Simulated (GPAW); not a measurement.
# Near-edge structure at the F K edge of KAgF3 (Cmmm), part 3 of 4

How do site, polarisation and core hole shape the F K edge of KAgF3 (Cmmm)?

GPAW 26.7.0; X-ray absorption from dipole matrix elements to empty bands, plane-wave PAW PBE.

So far. Step 4 (Spectrum without a core hole, F atom 4): Main maxima below 24 eV (height): 0.3 eV (2.22), 9.0 eV (2.45), 12.2 eV (1.46) and 19.4 eV (1.28). 

### Step 6. Spectrum with XCH, F atom 3

The holes are 6.1 Å apart. In GPAW the data set carries the hole's charge, so charge=0 means a charged cell and charge=-1 a neutral one. The excited electron is kept in the cell, where it fills the lowest empty states and screens the hole. After the field has converged, empty bands are computed with the density fixed and the dipole matrix elements are summed.

xas.py

```python
import numpy as np
from ase import Atoms
from ase.parallel import parprint, paropen
from gpaw import GPAW, PW, FermiDirac, Mixer, MixerDif, setup_paths
from gpaw.test import gen
setup_paths.insert(0, '.')
gen('F', name='fch1s', xcname='PBE', corehole=(1, 0, 1), write_xml=True)
from gpaw.mpi import world
world.barrier()

atoms = Atoms('Ag2K2F6',
    cell=[[3.093, -3.135, 4.15],
     [3.093, 3.135, 4.15],
     [-3.093, -3.135, 4.15]],
    scaled_positions=[[0.5, 0, 0.5],
     [0.5, 0.5, 0],
     [0, 0.25, 0.25],
     [0, 0.75, 0.75],
     [0.5, 0.25, 0.75],
     [0.5, 0.75, 0.25],
     [0, 0.25, 0.75],
     [0, 0.75, 0.25],
     [0.5, 0.75, 0.75],
     [0.5, 0.25, 0.25]],
    pbc=True)
atoms.calc = calc = GPAW(legacy_gpaw=True, mode=PW(500, force_complex_dtype=True), xc='PBE', setups={4: 'fch1s'},
    kpts={'size': (4, 4, 4), 'gamma': True}, occupations=FermiDirac(0.1),
    charge=-1, mixer=Mixer(0.1, 5, 50), maxiter=150,
    convergence={'density': 0.0001, 'eigenstates': 1e-6}, txt='scf.txt')
energy = atoms.get_potential_energy() + calc.get_reference_energy()
ef = calc.get_fermi_level()
out = dict(energy=energy, fermi=ef, forces=atoms.get_forces().tolist())
parprint(f'all-electron energy {energy:.4f} eV, Fermi level {ef:.4f} eV')
ev = np.array([[calc.get_eigenvalues(k, s) for k in range(len(calc.get_ibz_k_points()))] for s in range(calc.get_number_of_spins())])
out['homo'], out['lumo'], out['counts'] = ev[ev < ef].max(), ev[ev > ef].min(), sorted(set((ev < ef).sum((0, 2)).tolist()))
out['filled'] = (ev[:, 0] < ef).sum(1).tolist()

from ase.units import Ha
from gpaw.xas import dipole_matrix_elements
nb = int(calc.get_number_of_electrons() / 2) + 99
top, nb = nb, nb + 8 + nb // 12
nscf = calc.fixed_density(kpts={'size': (5, 5, 5), 'gamma': True}, nbands=nb,
    convergence={'bands': top, 'eigenstates': 5e-3}, maxiter=60, txt='nscf.txt')
cell = atoms.cell.array
ops = [cell.T @ U.T @ np.linalg.inv(cell.T) for U in nscf.wfs.kd.symmetry.op_scc]
E = np.arange(-6, 34, 0.1)
fwhm = np.interp(E, [4, 25], [0.9, 3.5])
Y, X, zero, highest = 0, 0, 1e9, 1e9
for spin in range(nscf.get_number_of_spins()):
    wfs = nscf.wfs
    mine = wfs.bd.get_slice()  # this rank's bands
    A = dipole_matrix_elements(wfs.setups[4])
    eps = np.zeros((wfs.kd.nibzkpts, nb))
    d = np.zeros((3, A.shape[1], wfs.kd.nibzkpts, nb), complex)
    for kpt in wfs.kpt_u:
        if kpt.s == spin and 4 in kpt.P_ani:
            eps[kpt.k, mine] = kpt.eps_n * Ha
            d[:, :, kpt.k, mine] = (kpt.weight * wfs.nspins / 2) ** 0.5 * np.inner(A, kpt.P_ani[4])
    world.sum(eps)
    world.sum(d)
    T = np.einsum('amkn,bmkn->abkn', d, d.conj()).real
    T = sum(np.einsum('ai,ijkn,bj->abkn', R, T, R) for R in ops) / len(ops)
    empty = eps > ef
    zero, highest = min(zero, eps[empty].min()), min(highest, eps[:, top - 1].min())
    lines = [(eps, T, empty)] if spin == 0 else lines + [(eps, T, empty)]
for eps, T, empty in lines:
    f = np.einsum('aakn->akn', T).reshape(3, -1)
    x = eps.ravel() - zero
    w = np.interp(x, E, fwhm) / 2.35482
    g = np.exp(-0.5 * ((E[:, None] - x) / w) ** 2) / (w * (2 * np.pi) ** 0.5)
    Y = Y + (f * empty.ravel()) @ g.T
    X = X + (f * ~empty.ravel()) @ g.T
out.update(E=E.round(2).tolist(), xas=Y.tolist(), xes=X.tolist(), zero=zero, valid=highest - zero, nk=len(eps), nb=nb)
for i in range(0, len(E), 10):
    parprint(f'{E[i]:7.2f}', *(f'{v:10.3e}' for v in Y[:, i]))
import json
with paropen('out.json', 'w') as f:
    json.dump(out, f)
```

Run with:

```bash
$ OMP_NUM_THREADS=1 mpirun -n 4 gpaw python xas.py
```

Numbers of over 12 decimals in the logs are rounded to 6 here.

What it wrote:

```text
Input parameters:
  charge: -1
  convergence: {density: 0.0001,
                eigenstates: 1e-06}
  kpts: {gamma: True,
         size: (4, 4, 4)}
  maxiter: 150
  mixer: {backend: pulay,
          beta: 0.1,
          method: separate,
          nmaxold: 5,
          weight: 50}
  mode: {ecut: 500.0,
         force_complex_dtype: True,
         name: pw}
  occupations: {fixmagmom: False,
                name: fermi-dirac,
                width: 0.1}
  setups: {4: fch1s}
  xc: PBE

Initialize ...

[... PAW data sets ...]

Reference energy: -337536.599044  # eV

Spin-paired calculation

[... convergence settings ...]
Symmetries present (total): 4
  [... symmetry matrices ...]

64 k-points: 4 x 4 x 4 Monkhorst-Pack grid + [1/8,1/8,1/8]
18 k-points in the irreducible part of the Brillouin zone
       k-points in crystal coordinates                weights
   0:     0.00000000    0.00000000    0.00000000          1/64
   1:     0.25000000   -0.25000000   -0.25000000          2/64
   2:     0.25000000   -0.25000000    0.25000000          2/64
   3:     0.25000000    0.00000000    0.00000000          4/64
   4:     0.25000000    0.00000000    0.25000000          4/64
   5:     0.25000000    0.25000000   -0.25000000          2/64
   6:     0.25000000    0.25000000    0.00000000          4/64
   7:     0.25000000    0.25000000    0.25000000          2/64
   8:     0.50000000    0.00000000    0.00000000          2/64
   9:     0.50000000    0.00000000    0.25000000          8/64
          ...
  17:     0.50000000    0.50000000    0.50000000          1/64

Wave functions: Plane wave expansion
  Cutoff energy: 500.000 eV
  Number of coefficients (min, max): 4047, 4112
  Pulay-stress correction: 0.000000 eV/Ang^3 (de/decut=0.000000)
  Using FFTW library
  Wavefunction extrapolation:
    Improved wavefunction reuse through dual PAW basis

Occupation numbers: Fermi-Dirac:
  width: 0.1000  # eV

Eigensolver
   Davidson(niter=2)

Densities:
  Coarse grid: 32*32*32 grid
  Fine grid: 64*64*64 grid
  Total Charge: 0.000000

Density mixing:
  Method: separate
  Backend: pulay
  Linear mixing parameter: 0.1
  old densities: 5
  Width of damping distribution: 1.1
  Damping of long wavelength oscillations: 50

[... Hamiltonian set-up ...]
Number of atoms: 10
Number of atomic orbitals: 58
Number of bands in calculation: 58
Number of valence electrons: 95
Bands to converge: occupied

... initialized

Initializing position-dependent things.

Density initialized from atomic densities
Creating initial wave functions:
  58 bands from LCAO basis set

               F

             K      F

           F     F
                    Ag
        F      F
           Ag
             K

Atomic positions and initial magnetic moments

Positions:
   0 Ag     0.000000   -3.135000    4.150000    ( 0.0000,  0.0000,  0.0000)
   1 Ag     3.093000    0.000000    4.150000    ( 0.0000,  0.0000,  0.0000)
   2 K      0.000000    0.000000    2.075000    ( 0.0000,  0.0000,  0.0000)
   3 K      0.000000    0.000000    6.225000    ( 0.0000,  0.0000,  0.0000)
   4 F      0.000000   -3.135000    6.225000    ( 0.0000,  0.0000,  0.0000)
   5 F      3.093000    0.000000    6.225000    ( 0.0000,  0.0000,  0.0000)
   6 F     -1.546500   -1.567500    4.150000    ( 0.0000,  0.0000,  0.0000)
   7 F      1.546500    1.567500    4.150000    ( 0.0000,  0.0000,  0.0000)
   8 F      1.546500   -1.567500    8.300000    ( 0.0000,  0.0000,  0.0000)
   9 F      1.546500   -1.567500    4.150000    ( 0.0000,  0.0000,  0.0000)

Unit cell:
           periodic     x           y           z      points  spacing
  1. axis:    yes    3.093000   -3.135000    4.150000    32     0.1376
  2. axis:    yes    3.093000    3.135000    4.150000    32     0.1563
  3. axis:    yes   -3.093000   -3.135000    4.150000    32     0.1550

  Lengths:   6.051229   6.051229   6.051229
  Angles:   93.401145  61.479032  62.406639

Effective grid spacing dv^(1/3) = 0.1700

iter:   1   -57.067686
iter:   2   -55.324143   -1.44  -1.38
iter:   3   -53.119089   -1.15  -1.45
iter:   4   -52.858480   -1.85  -1.59
iter:   5   -52.863767   -2.11  -1.76
iter:   6   -52.808103   -2.73  -2.21
iter:   7   -52.807575   -3.42  -2.56
iter:   8   -52.807378c  -4.23  -2.87
iter:   9   -52.805083c  -3.81  -3.11
iter:  10   -52.805125c  -5.49  -3.51
iter:  11   -52.805228c  -5.36  -3.56
iter:  12   -52.805132c  -5.16  -3.71
iter:  13   -52.805134c  -6.66c -3.71
iter:  14   -52.805122c  -6.26c -3.66
iter:  15   -52.805133c  -5.93  -3.82
iter:  16   -52.805118c  -6.08c -4.02c

Converged after 16 iterations.

Dipole moment: (-0.771144, -0.781615, -0.001757) |e|*Ang

Energy contributions relative to reference atoms: (reference = -337536.599044)

Kinetic:       +106.899409
Potential:     -103.304751
External:        +0.000000
XC:             -56.412085
Entropy (-ST):   -0.115979
Local:           +0.070298
SIC:             +0.000000
--------------------------
Free energy:    -52.863108
Extrapolated:   -52.805118

Showing only first 2 kpts
 Kpt  Band  Eigenvalues  Occupancy
  0    45      1.65263    2.00000
  0    46      3.65713    0.16133
  0    47      3.81449    0.03573
  0    48      5.06775    0.00000

  1    45      1.60802    2.00000
  1    46      2.74454    1.99752
  1    47      3.31681    1.45017
[...]
Fermi level: 3.41379

No gap
No difference between direct/indirect transitions

Forces in eV/Ang:
  0 Ag    0.00000    0.00000   -2.34957
  1 Ag    0.00000    0.00000    2.34957
  2 K     0.00000    0.00000   -0.00000
  3 K     0.00000    0.00000    0.00000
  4 F     0.00000    0.00000    0.00000
  5 F     0.00000    0.00000    0.00000
  6 F     0.00000   -0.00000   -0.00000
  7 F    -0.00000    0.00000   -0.00000
  8 F     0.00000    0.00000   -0.00000
  9 F    -0.00000   -0.00000   -0.00000
Scalar-relativistic atomic PBE calculation for F (Fluorine, Z=9)
Core hole in 1s state (1s occupation: 1.0)
300 radial gridpoints.
|------------------------------------------------|
|------------------------------------------------|
[... the atom generator's iteration count ...]

Energy contributions:
-------------------------
Kinetic:      +73.588488
XC:            -7.935782
Potential:   -139.373169
-------------------------
Total:        -73.720463

state      eigenvalue         ekin         rmax
-----------------------------------------------
1s^1.0 :   -27.692732    39.310127        0.112
2s^2.0 :    -1.892673     5.152084        0.708
2p^5.0 :    -1.207400     4.794839        0.607
-----------------------------------------------
(units: Bohr and Hartree)

Generating PAW setup
Kinetic energy of the core from tauc = 39.350845
Cutoffs:
rc(s)=1.200
rc(p)=1.200
rc(d)=1.200
rc(vbar)=1.080
rc(comp)=1.200
rc(nct)=1.200

Kinetic energy of the core states: 39.310127
Charge: 1.0
Core electrons: 1.0
Valence electrons: 7.0
Pseudo-core charge: 0.000097
Shape function alpha=6.944
Pseudo-electron charge 5.400158
state    eigenvalue         norm
--------------------------------
2s(2) :    -1.892673     1.038845
*s    :    -0.892673
2p(5) :    -1.207400     0.664474
*p    :    -0.207400
*d    :     0.000000
--------------------------------

Diagonalizing with gridspacing h=0.050

state   all-electron     PAW
-------------------------------
2s:      -1.892673    -1.894840
2p:      -1.207400    -1.210195
*d:                   -0.059772
*f:                   -0.013415
-------------------------------
all-electron energy -337589.4042 eV, Fermi level 3.4138 eV
[...]
31.00  3.133e-05  3.228e-05  6.251e-05
  32.00  3.010e-05  3.025e-05  6.312e-05
  33.00  3.041e-05  2.991e-05  5.376e-05
```

Run time: 66 s. Hardware: 4 MPI ranks of Intel Xeon Platinum 8488C (Sapphire Rapids), shared host; peak memory 0.42 GiB; 4.4 min of CPU time.

The F K spectrum, F atom 3, excited-electron core hole (neutral cell) (energy from the lowest empty level; intensity scaled to a mean of 1 over the first 20 eV; polarised curves are means over the symmetry-equivalent atoms):

```
E (eV)  isotropic  ε ∥ x  ε ∥ y  ε ∥ z
  -2.0       0.00   0.00   0.00   0.00
  -1.0       0.01   0.00   0.00   0.04
   0.0       0.59   0.00   0.00   1.75
   1.0       0.04   0.00   0.00   0.12
   2.0       0.03   0.02   0.02   0.05
   3.0       0.19   0.10   0.10   0.35
   4.0       0.56   0.24   0.24   1.20
   5.0       1.47   0.76   0.77   2.86
   6.0       2.13   2.36   2.41   1.61
   7.0       1.91   2.24   2.14   1.34
   8.0       1.56   1.18   1.10   2.40
   9.0       1.43   1.04   1.02   2.23
  10.0       1.11   1.09   1.07   1.17
  11.0       0.93   0.86   0.86   1.07
  12.0       0.89   0.57   0.56   1.54
  13.0       0.63   0.35   0.37   1.19
  14.0       0.50   0.39   0.44   0.67
  15.0       0.72   0.80   0.91   0.45
  16.0       1.21   1.55   1.70   0.39
  17.0       1.54   2.05   2.11   0.48
  18.0       1.44   1.91   1.81   0.59
  19.0       1.04   1.33   1.20   0.58
  20.0       0.70   0.84   0.78   0.48
  21.0       0.59   0.69   0.67   0.42
  22.0       0.70   0.79   0.78   0.53
  23.0       0.93   1.02   0.99   0.77
  24.0       1.20   1.30   1.24   1.05
  25.0       1.40   1.50   1.45   1.26
  26.0       1.48   1.56   1.56   1.33
  27.0       1.46   1.52   1.57   1.30
  28.0       1.45   1.45   1.56   1.34
  29.0       1.50   1.39   1.50   1.60
  30.0       1.58   1.31   1.39   2.04
  31.0       1.62   1.21   1.25   2.41
  32.0       1.59   1.16   1.17   2.44
```

Main maxima below 24 eV (height): 0.1 eV (0.60), 6.3 eV (2.20) and 17.3 eV (1.56). 

The total-energy difference is 691.78 eV. One term is added: -9.97 eV, since the hole is spin-paired here and a spin-polarised one costs that much less in the free atom (computed apart). The photon energy is then 681.81 eV. The functional leaves an error of a few eV in such absolute values.

### Step 7. Spectrum with XCH, F atom 4

The holes are 6.1 Å apart. The excited electron is kept in the cell, where it fills the lowest empty states and screens the hole. After the field has converged, empty bands are computed with the density fixed and the dipole matrix elements are summed.

Edit xas.py of step 6 so:

```diff
@@ -25,3 +25,3 @@
     pbc=True)
-atoms.calc = calc = GPAW(legacy_gpaw=True, mode=PW(500, force_complex_dtype=True), xc='PBE', setups={4: 'fch1s'},
+atoms.calc = calc = GPAW(legacy_gpaw=True, mode=PW(500, force_complex_dtype=True), xc='PBE', setups={6: 'fch1s'},
     kpts={'size': (4, 4, 4), 'gamma': True}, occupations=FermiDirac(0.1),
@@ -51,3 +51,3 @@
     mine = wfs.bd.get_slice()  # this rank's bands
-    A = dipole_matrix_elements(wfs.setups[4])
+    A = dipole_matrix_elements(wfs.setups[6])
     eps = np.zeros((wfs.kd.nibzkpts, nb))
@@ -55,5 +55,5 @@
     for kpt in wfs.kpt_u:
-        if kpt.s == spin and 4 in kpt.P_ani:
+        if kpt.s == spin and 6 in kpt.P_ani:
             eps[kpt.k, mine] = kpt.eps_n * Ha
-            d[:, :, kpt.k, mine] = (kpt.weight * wfs.nspins / 2) ** 0.5 * np.inner(A, kpt.P_ani[4])
+            d[:, :, kpt.k, mine] = (kpt.weight * wfs.nspins / 2) ** 0.5 * np.inner(A, kpt.P_ani[6])
     world.sum(eps)
```

What it wrote:

```text
Input parameters:
  charge: -1
  convergence: {density: 0.0001,
                eigenstates: 1e-06}
  kpts: {gamma: True,
         size: (4, 4, 4)}
  maxiter: 150
  mixer: {backend: pulay,
          beta: 0.1,
          method: separate,
          nmaxold: 5,
          weight: 50}
  mode: {ecut: 500.0,
         force_complex_dtype: True,
         name: pw}
  occupations: {fixmagmom: False,
[...]
*p    :    -0.207400
*d    :     0.000000
--------------------------------

Diagonalizing with gridspacing h=0.050

state   all-electron     PAW
-------------------------------
2s:      -1.892673    -1.894840
2p:      -1.207400    -1.210195
*d:                   -0.059772
*f:                   -0.013415
-------------------------------
all-electron energy -337589.9472 eV, Fermi level 3.5377 eV
[...]
32.00  4.265e-05  4.012e-05  3.450e-05
  33.00  3.644e-05  3.330e-05  2.974e-05
[key lines of the parts left out:]
Converged after 16 iterations.
Dipole moment: (-0.806941, -0.817899, -0.001842) |e|*Ang
Free energy:    -53.382901
Fermi level: 3.53766
```

Wall time 89 s (4 MPI ranks); peak memory 0.48 GiB; 5.9 min of CPU time.

(Part 3 of 4 ends here.)

[Banner, clock and machine lines of the logs are left out without a mark of their own.]

[Logs are printed without paths, hosts, clocks, repeated set-up lines and the standing remarks that a program may print on its own settings, such as how far it seeks lower states.]

[Hosts, paths, dates, database ids (printed as entryN), source tags and the programs' standing remarks are cut or masked in the printed files.]

[Lists of maxima count a maximum above −3 eV only where it reaches 4 % of the highest in the window and stands out from its surroundings by 2 % of it (1.5 % where it reaches 55 %); shoulders and weaker maxima are passed over, and of the rest the first, up to two pre-edge ones and the few strongest are named.]
